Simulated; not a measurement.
**Charge state 0 of Ba_Sn in BaSnF6 (R-3)**

One charge state (0) of a antisite in BaSnF6 (R-3), run in a cell of 64 host atoms with 1 Sn taken out and 1 Ba put in.

Method: plane-wave PAW DFT, PBEsol; relaxation and single points of a defect supercell.

Most raw output is cut from this account.

## Step 1: Starting point

The cell holds 64 atoms: 9 Ba, 7 Sn and 48 F. Its edges and angles: a = 9.874 Å, b = 9.874 Å, c = 9.874 Å, α = 97.5°, β = 97.5°, γ = 97.5°. It derives from BaSnF6 (space group R-3). Nearest the centre at fractional (0.750, 0.750, 0.750): Ba58 at 0.00 Å, F64 at 1.98 Å, F59 at 1.98 Å, F63 at 1.98 Å, F62 at 1.98 Å, F60 at 1.98 Å, F61 at 1.98 Å, F29 at 3.65 Å.

Screening for the image-charge correction: ε∞ = (2.44, 2.44, 2.55), ε0 = (10.54, 10.54, 10.08), computed on the host (DFPT, PBEsol).

The cell's shortest repeat is 9.9 Å.

## Step 2: Geometry, PBEsol

Each atom starts 0.08 Å or so off its site in a random direction: a symmetric start keeps its symmetry, and would miss off-centre moves and Jahn–Teller distortions. Forces are taken at the zone centre alone.

q0.relax/input.yaml reads:

```yaml
crystal:
  lattice:
    - [7.42103056, 4.28453396, 4.90544125]
    - [-7.42103056, 4.28453396, 4.90544125]
    - [0.0, -8.56906801, 4.90544116]
  atoms:
    - { symbol: Ba, position: [0.0, 0.0, 0.0] }
    - { symbol: Sn, position: [0.25, 0.25, 0.25] }
    - { symbol: F, position: [0.1293101, 0.08510927, 0.28427489] }
    - { symbol: F, position: [0.28427489, 0.1293101, 0.08510927] }
    - { symbol: F, position: [0.41489073, 0.21572511, 0.3706899] }
    - { symbol: F, position: [0.21572511, 0.3706899, 0.41489073] }
    - { symbol: F, position: [0.3706899, 0.41489073, 0.21572511] }
    - { symbol: F, position: [0.08510927, 0.28427489, 0.1293101] }
    - { symbol: Ba, position: [0.0, 0.0, 0.5] }
    - { symbol: Sn, position: [0.25, 0.25, 0.75] }
    - { symbol: F, position: [0.1293101, 0.08510927, 0.78427489] }
    - { symbol: F, position: [0.28427489, 0.1293101, 0.58510927] }
    - { symbol: F, position: [0.41489073, 0.21572511, 0.8706899] }
    - { symbol: F, position: [0.21572511, 0.3706899, 0.91489073] }
    - { symbol: F, position: [0.3706899, 0.41489073, 0.71572511] }
    - { symbol: F, position: [0.08510927, 0.28427489, 0.6293101] }
    - { symbol: Ba, position: [0.0, 0.5, 0.0] }
    - { symbol: Sn, position: [0.25, 0.75, 0.25] }
    - { symbol: F, position: [0.1293101, 0.58510927, 0.28427489] }
    - { symbol: F, position: [0.28427489, 0.6293101, 0.08510927] }
    - { symbol: F, position: [0.41489073, 0.71572511, 0.3706899] }
    - { symbol: F, position: [0.21572511, 0.8706899, 0.41489073] }
    - { symbol: F, position: [0.3706899, 0.91489073, 0.21572511] }
    - { symbol: F, position: [0.08510927, 0.78427489, 0.1293101] }
    - { symbol: Ba, position: [0.0, 0.5, 0.5] }
    - { symbol: Sn, position: [0.25, 0.75, 0.75] }
    - { symbol: F, position: [0.1293101, 0.58510927, 0.78427489] }
    - { symbol: F, position: [0.28427489, 0.6293101, 0.58510927] }
    - { symbol: F, position: [0.41489073, 0.71572511, 0.8706899] }
    - { symbol: F, position: [0.21572511, 0.8706899, 0.91489073] }
    - { symbol: F, position: [0.3706899, 0.91489073, 0.71572511] }
    - { symbol: F, position: [0.08510927, 0.78427489, 0.6293101] }
    - { symbol: Ba, position: [0.5, 0.0, 0.0] }
    - { symbol: Sn, position: [0.75, 0.25, 0.25] }
    - { symbol: F, position: [0.6293101, 0.08510927, 0.28427489] }
    - { symbol: F, position: [0.78427489, 0.1293101, 0.08510927] }
    - { symbol: F, position: [0.91489073, 0.21572511, 0.3706899] }
    - { symbol: F, position: [0.71572511, 0.3706899, 0.41489073] }
    - { symbol: F, position: [0.8706899, 0.41489073, 0.21572511] }
    - { symbol: F, position: [0.58510927, 0.28427489, 0.1293101] }
    - { symbol: Ba, position: [0.5, 0.0, 0.5] }
    - { symbol: Sn, position: [0.75, 0.25, 0.75] }
    - { symbol: F, position: [0.6293101, 0.08510927, 0.78427489] }
    - { symbol: F, position: [0.78427489, 0.1293101, 0.58510927] }
    - { symbol: F, position: [0.91489073, 0.21572511, 0.8706899] }
    - { symbol: F, position: [0.71572511, 0.3706899, 0.91489073] }
    - { symbol: F, position: [0.8706899, 0.41489073, 0.71572511] }
    - { symbol: F, position: [0.58510927, 0.28427489, 0.6293101] }
    - { symbol: Ba, position: [0.5, 0.5, 0.0] }
    - { symbol: Sn, position: [0.75, 0.75, 0.25] }
    - { symbol: F, position: [0.6293101, 0.58510927, 0.28427489] }
    - { symbol: F, position: [0.78427489, 0.6293101, 0.08510927] }
    - { symbol: F, position: [0.91489073, 0.71572511, 0.3706899] }
    - { symbol: F, position: [0.71572511, 0.8706899, 0.41489073] }
    - { symbol: F, position: [0.8706899, 0.91489073, 0.21572511] }
    - { symbol: F, position: [0.58510927, 0.78427489, 0.1293101] }
    - { symbol: Ba, position: [0.5, 0.5, 0.5] }
    - { symbol: Ba, position: [0.75, 0.75, 0.75] }
    - { symbol: F, position: [0.6293101, 0.58510927, 0.78427489] }
    - { symbol: F, position: [0.78427489, 0.6293101, 0.58510927] }
    - { symbol: F, position: [0.91489073, 0.71572511, 0.8706899] }
    - { symbol: F, position: [0.71572511, 0.8706899, 0.91489073] }
    - { symbol: F, position: [0.8706899, 0.91489073, 0.71572511] }
    - { symbol: F, position: [0.58510927, 0.78427489, 0.6293101] }
  host:
    repeats: [2, 2, 2]
    atoms:
      - { symbol: Ba, position: [0.0, 0.0, 0.0] }
      - { symbol: Sn, position: [0.5, 0.5, 0.5] }
      # ... 6 more atoms of the perfect host
basis:
  ecutwfc: 420
  xc_grid: 2
hamiltonian:
  xc: pbesol
kpoints:
  mp_grid: { grid: [1, 1, 1] }
scf:
  occupations: { method: fixed }
  max_iter: 100
output:
  forces: true
  charged_corrections:
    epsilon: [2.44, 2.44, 2.55]
    static_epsilon: [10.54, 10.54, 10.08]
    defect_position: [0.75, 0.75, 0.75]
relax:
  f_tol: 0.02
  max_steps: 80
  random_displacement: { amplitude: 0.08, seed: 2472 }
checkpoint:
  write: "../q0.relax.run"
  compress: false
  write_wavefunctions: true
  write_every: 100000
```

Launch:

```bash
$ dft run input.yaml --threads 4 --pin off --max-ram 6594MiB --backend cpu --events-out ev --progress --plain --runs-dir out
```

Run time: 55 s. Hardware: 4 threads of Arm Neoverse V2, shared host; peak memory 1.3 GiB; 3.4 min of CPU time.

The steps of the relaxation:

| step | energy less that of the first step (eV) | largest force component (eV/Å) |
| --- | --- | --- |
| 1 | 0.0000 | 6.3997 |
| 2 | -4.5642 | 2.1508 |
| 3 | -5.8172 | 0.6873 |
| 4 | -6.0355 | 0.2703 |
| 5 | -6.0754 | 0.0148 |
| 6 | -6.0754 | 0.0148 |

The atoms that moved most (Å, from the sites as typed, ahead of the random displacement, the mean shift of all atoms taken out):

```csv
atom,dx,dy,dz,length
F62,0.008,-0.096,0.421,0.432
F59,0.089,-0.042,-0.417,0.429
F64,-0.079,-0.062,-0.415,0.427
F61,0.079,0.057,0.412,0.424
F60,-0.009,0.097,-0.408,0.419
F63,-0.088,0.040,0.405,0.417
F30,0.085,0.007,0.080,0.117
F51,0.039,0.077,-0.078,0.116
```

The largest force component ends at 0.0148 eV/Å, within the tolerance of 0.02 eV/Å. The energy fell by 6.08 eV, counted from the randomly displaced start.

Neighbours of Ba58 at the end:

```csv
atom,distance (Å)
F59,2.300
F62,2.303
F64,2.303
F61,2.304
F63,2.306
F60,2.308
F29,3.552
F52,3.553
F47,3.563
F43,3.565
F54,3.576
F32,3.577
```

## Step 3: Levels and charges at this geometry

Defect states can disperse in a cell of this size, so the energy is taken again at a 2×2×2 shifted mesh, on the relaxed structure. This run also reports how far each state near the gap is spread.

The sampling is now a 2×2×2 shifted mesh.

q0.point/input.yaml reads:

```yaml
crystal:
  checkpoint: "../q0.relax.run"
  host: checkpoint
basis:
  ecutwfc: 420
  xc_grid: 2
hamiltonian:
  xc: pbesol
kpoints:
  mp_grid: { grid: [2, 2, 2], shift: [0.5, 0.5, 0.5] }
scf:
  occupations: { method: fermi_dirac, width: 0.01 }
  max_iter: 100
output:
  forces: true
  eigenvalues: true
  charged_corrections:
    epsilon: [2.44, 2.44, 2.55]
    static_epsilon: [10.54, 10.54, 10.08]
    defect_position: [0.75, 0.75, 0.75]
  eigenstates: { localisation: true }
  populations: true
  band_densities: [{ bands: [v1, v1] }, { bands: [c1, c1] }]
  write_density: true
  write_potential: true
  volumetric_format: npy
checkpoint:
  read: "../q0.relax.run"
  write: "../q0.point.run"
  compress: false
  write_wavefunctions: false
  write_every: 100000
```

Wall time 2.3 min (4 threads); peak memory 5.1 GiB; 9 min of CPU time.

Under PBEsol at a 2×2×2 shifted mesh the largest force component on this structure is 0.03 eV/Å.

States next to the filling edge at the first k-point, on the run's own zero (eigenstates.tsv). The participation number counts the atoms that a state is spread over, of 64; bands count from 0.

| spin | band | energy (eV) | occupation | participation | largest share on | share |
| --- | --- | --- | --- | --- | --- | --- |
| both | 256 | 3.353 | 2.00 | 18.0 | F64 | 0.12 |
| both | 257 | 3.354 | 2.00 | 17.8 | F59 | 0.13 |
| both | 258 | 3.403 | 2.00 | 12.4 | F60 | 0.13 |
| both | 259 | 3.424 | 2.00 | 12.0 | F60 | 0.14 |
| both | 260 | 3.606 | 2.00 | 10.0 | F61 | 0.17 |
| both | 261 | 3.607 | 2.00 | 9.9 | F60 | 0.18 |
| both | 262 | 4.064 | 0.00 | 8.8 | Ba58 | 0.15 |
| both | 263 | 9.201 | 0.00 | 44.6 | Sn50 | 0.04 |
| both | 264 | 9.535 | 0.00 | 19.3 | Sn50 | 0.16 |
| both | 265 | 9.536 | 0.00 | 19.6 | Sn42 | 0.14 |
| both | 266 | 9.616 | 0.00 | 12.8 | Sn2 | 0.21 |

Under PBEsol at the first k-point of a 2×2×2 shifted mesh, the highest filled state is spread over 10 of 64 atoms, and the lowest empty one, 0.46 eV above it, is spread over 9 of 64 atoms.

Valence electrons by atom (Löwdin), nearest atoms first, with the excess over far atoms of the same element, which can also hold differences between inequivalent host sites (the log counts sites from 0):

```csv
atom,distance from the centre (Å),electrons,excess
Ba58,0.02,7.874,-
F63,2.29,7.586,0.020
F64,2.30,7.584,0.018
F60,2.30,7.586,0.020
F62,2.31,7.584,0.018
F61,2.31,7.585,0.019
F59,2.32,7.583,0.017
F43,3.56,7.573,0.007
```

Smooth density of the highest filled band in the ac plane at fractional y = 0.750, through the centre, with atoms of Sn and F and Ba within 0.45 Å of it.

Values in Å⁻³, 13 rows by 16 columns, each cell a mean:
```
0.05 0.00 0.00 0.00 0.00 0.00 0.00 0.00 0.00 0.00 0.00 0.00 0.00 0.00 0.02 0.16
0.04 0.00 0.00 0.00 0.00 0.00 0.01 0.00 0.00 0.00 0.00 0.01 0.01 0.00 0.11 0.23
0.00 0.00 0.00 0.00 0.00 0.00 0.00 0.00 0.00 0.00 0.02 0.05 0.02 0.01 0.01 0.01
0.00 0.00 0.00 0.00 0.00 0.00 0.00 0.00 0.00 0.01 0.01 0.02 0.04 0.04 0.00 0.00
0.00 0.01 0.00 0.00 0.00 0.00 0.00 0.01 0.10 0.17 0.01 0.01 0.02 0.01 0.00 0.00
0.00 0.00 0.00 0.00 0.00 0.00 0.00 0.02 0.23 0.08 0.00 0.00 0.00 0.00 0.00 0.00
0.00 0.00 0.00 0.00 0.00 0.00 0.00 0.00 0.01 0.00 0.00 0.00 0.00 0.00 0.00 0.00
0.00 0.00 0.00 0.00 0.00 0.00 0.01 0.01 0.00 0.00 0.00 0.00 0.00 0.00 0.00 0.00
0.00 0.00 0.00 0.00 0.00 0.00 0.01 0.00 0.00 0.00 0.00 0.00 0.00 0.00 0.00 0.00
0.00 0.00 0.00 0.00 0.00 0.00 0.00 0.00 0.00 0.00 0.00 0.00 0.00 0.00 0.00 0.00
0.00 0.01 0.00 0.00 0.00 0.00 0.00 0.00 0.00 0.00 0.00 0.00 0.00 0.00 0.00 0.00
0.01 0.02 0.00 0.00 0.00 0.00 0.00 0.00 0.00 0.00 0.00 0.00 0.00 0.00 0.00 0.00
0.00 0.00 0.00 0.00 0.00 0.00 0.00 0.00 0.00 0.00 0.00 0.00 0.00 0.00 0.00 0.00
```
Columns run along a (9.9 Å), rows up along c (9.9 Å). Atoms in or near the plane, at fractional coordinates: Sn at (0.25, 0.25), F at (0.42, 0.36), F at (0.08, 0.14), Sn at (0.25, 0.75), F at (0.42, 0.86), F at (0.08, 0.64), Sn at (0.75, 0.25), F at (0.92, 0.37), F at (0.58, 0.13), Ba at (0.75, 0.75), F at (0.95, 0.89), F at (0.55, 0.61).

Smooth density of the lowest empty band in the ac plane at fractional y = 0.750, through the centre, with atoms of Sn and F and Ba within 0.45 Å of it.

Values in Å⁻³, 13 rows by 16 columns, each cell a mean:
```
0.07 0.00 0.00 0.00 0.00 0.00 0.00 0.00 0.00 0.00 0.00 0.00 0.00 0.00 0.01 0.12
0.05 0.00 0.00 0.00 0.00 0.00 0.00 0.00 0.00 0.00 0.00 0.00 0.02 0.01 0.20 0.26
0.00 0.00 0.00 0.00 0.00 0.00 0.00 0.00 0.00 0.00 0.01 0.01 0.08 0.06 0.01 0.01
0.00 0.00 0.00 0.00 0.00 0.00 0.00 0.00 0.00 0.01 0.03 0.08 0.02 0.02 0.00 0.00
0.00 0.00 0.00 0.00 0.00 0.00 0.00 0.01 0.08 0.28 0.02 0.04 0.01 0.00 0.00 0.00
0.00 0.00 0.00 0.00 0.00 0.00 0.00 0.04 0.25 0.07 0.01 0.00 0.00 0.00 0.00 0.00
0.00 0.00 0.00 0.00 0.00 0.00 0.00 0.00 0.01 0.00 0.00 0.00 0.00 0.00 0.00 0.00
0.00 0.00 0.00 0.00 0.00 0.00 0.01 0.01 0.00 0.00 0.00 0.00 0.00 0.00 0.00 0.00
0.00 0.00 0.00 0.00 0.00 0.00 0.00 0.00 0.00 0.00 0.00 0.00 0.00 0.00 0.00 0.00
0.00 0.00 0.00 0.00 0.00 0.00 0.00 0.00 0.00 0.00 0.00 0.00 0.00 0.00 0.00 0.00
0.00 0.00 0.00 0.00 0.00 0.00 0.00 0.00 0.00 0.00 0.00 0.00 0.00 0.00 0.00 0.00
0.00 0.01 0.00 0.00 0.00 0.00 0.00 0.00 0.00 0.00 0.00 0.00 0.00 0.00 0.00 0.00
0.00 0.00 0.00 0.00 0.00 0.00 0.00 0.00 0.00 0.00 0.00 0.00 0.00 0.00 0.00 0.00
```
Columns run along a (9.9 Å), rows up along c (9.9 Å). Atoms in or near the plane, at fractional coordinates: Sn at (0.25, 0.25), F at (0.42, 0.36), F at (0.08, 0.14), Sn at (0.25, 0.75), F at (0.42, 0.86), F at (0.08, 0.64), Sn at (0.75, 0.25), F at (0.92, 0.37), F at (0.58, 0.13), Ba at (0.75, 0.75), F at (0.95, 0.89), F at (0.55, 0.61).

Electrostatic potential energy in the ac plane at fractional y = 0.750, through the centre, with atoms of Sn and F and Ba within 0.45 Å of it. With pseudopotentials it is smooth inside the atoms' cores, unlike the true potential.

Ten even steps from '0' (-31 eV) to '9' (13 eV), each cell a mean:
```
9999999999999999999999999987
4999999999976899999999999500
4999988888610399999887788200
8999875556511599998643367524
9998746864667999986200026899
9998569994689999974000016899
9988569974799999974000037899
9534645546899996786211368999
7102776678999930058666789999
8325998999999800069888999999
9999999999999942599999999999
9999999999999999999999999999
9999999999999999999999999999
9999999999977899999999999658
9999988888621599999888885104
9999875556511699998755565127
9998746864667999987468646789
9998569994689999985699946899
9988569974799999985699747999
9634645546899997456455468999
8202776678999982017766789999
9436998999999983148989999999
9999999999999998899999999999
9999999999999999999999999999
```
Columns run along a (9.9 Å; values clipped at the 3rd and 97th percentile), rows up along c (9.9 Å). Atoms in or near the plane, at fractional coordinates: Sn at (0.25, 0.25), F at (0.42, 0.36), F at (0.08, 0.14), Sn at (0.25, 0.75), F at (0.42, 0.86), F at (0.08, 0.64), Sn at (0.75, 0.25), F at (0.92, 0.37), F at (0.58, 0.13), Ba at (0.75, 0.75), F at (0.95, 0.89), F at (0.55, 0.61).

## Step 4: A variation

The same structure is run with another model, to see what that does to the forces and levels; the change is named below.

q0.try2/input.yaml reads:

```yaml
crystal:
  lattice:
    - [7.42103056, 4.28453396, 4.90544125]
    - [-7.42103056, 4.28453396, 4.90544125]
    - [0.0, -8.56906801, 4.90544116]
  atoms:
    - { symbol: Ba, position: [0.00729321, 0.00576783, 0.00658045] }
    - { symbol: Sn, position: [0.2502581, 0.24886574, 0.2502762] }
[... 26 atom lines left out ...]
    - { symbol: F, position: [0.42114555, 0.71452831, 0.86410259] }
[... 2 atom lines left out ...]
    - { symbol: F, position: [0.07960852, 0.7835827, 0.63656882] }
[... 10 atom lines left out ...]
    - { symbol: F, position: [0.63629264, 0.07832763, 0.78467038] }
[... 8 atom lines left out ...]
    - { symbol: F, position: [0.78471705, 0.63536171, 0.07936653] }
[... 1 atom line left out ...]
    - { symbol: F, position: [0.71525584, 0.86273099, 0.42080555] }
[... 3 atom lines left out ...]
    - { symbol: Ba, position: [0.74942141, 0.74876196, 0.75118314] }
    - { symbol: F, position: [0.60547113, 0.54814441, 0.75946281] }
    - { symbol: F, position: [0.75993655, 0.60495759, 0.5501235] }
    - { symbol: F, position: [0.95064967, 0.7396407, 0.89454675] }
    - { symbol: F, position: [0.74127737, 0.89404131, 0.95123736] }
    - { symbol: F, position: [0.89404732, 0.94892866, 0.74041363] }
    - { symbol: F, position: [0.54941608, 0.75799848, 0.6061596] }
  host:
    repeats: [2, 2, 2]
    atoms:
      - { symbol: Ba, position: [0.0, 0.0, 0.0] }
      - { symbol: Sn, position: [0.5, 0.5, 0.5] }
      # ... 6 more atoms of the perfect host
basis:
  ecutwfc: 420
  xc_grid: 2
hamiltonian:
  xc: pbesol
  pseudopotentials: { kind: paw, source: dft }
kpoints:
  mp_grid: { grid: [1, 1, 1] }
scf:
  occupations: { method: fixed }
  max_iter: 100
output:
  forces: true
  eigenvalues: true
  charged_corrections:
    epsilon: [2.44, 2.44, 2.55]
    static_epsilon: [10.54, 10.54, 10.08]
    defect_position: [0.75, 0.75, 0.75]
```

Wall time 17 s (4 threads); peak memory 1.3 GiB; 63 s of CPU time.

The change under test: hamiltonian.pseudopotentials = {"kind": "paw", "source": "dft"}. Keys that steer the run, such as step limits, occupations and the start, can differ too, as the input shows.

With another functional, other potentials or another cell content the total energies don't compare. The largest force component is 0.387 eV/Å, against 0.015 at the end of the first run.

## Step 5: Results

- charge: 0
- total moment: none, the run has no spin polarisation
- energy gained in the first finished relaxation of this state as set up: 6.08 eV, from the randomly displaced start
- largest displacement from the ideal sites: 0.43 Å
- neighbours of Ba58: F 2.30, F 2.30, F 2.30, F 2.30, F 2.31, F 2.31 Å
- move of Ba58 off its site: 0.01 Å
- highest filled state at the first k-point: spread over 10 of 64 atoms
- lowest empty state at the first k-point: 0.46 eV above it, spread over 9 of 64 atoms

At charge 0 the cell relaxes by 6.08 eV from its start (a figure that depends in part on that start) in its first finished relaxation; after the last one (PBEsol) atoms stand up to 0.43 Å from the ideal sites; at the first k-point the highest filled state is spread over 10 of 64 atoms and the lowest empty one lies 0.46 eV above it. place-levels (PBEsol) holds charge 0 at 0 μB, and puts (0/−1) at 0.86 eV above the valence top, with a gap of 5.25 eV. The energy fell by 6.075 eV from the randomly displaced start; against the sites as typed, F62 ends farthest off, by 0.43 Å, once the mean shift is taken out. Filled and empty levels lie under 1 eV apart, and no spin-polarised run was made, so a triplet could lie lower. Limits: PBEsol makes the gap too small and tends to spread out bound carriers; spin–orbit coupling, which can matter with heavy atoms, is left out.

[Logs are printed without paths, hosts, clocks, repeated set-up lines and the standing remarks that a program may print on its own settings, such as how far it seeks lower states.]

[Hosts, paths, dates, database ids (printed as entryN), source tags and the programs' standing remarks are cut or masked in the printed files.]

[A defect's name tells the site on which it was built; relaxed atoms can leave that site.]

[For some hosts the program warned that the k-mesh of the response run may be too coarse for force constants and the static dielectric constant; such warnings are not shown here.]
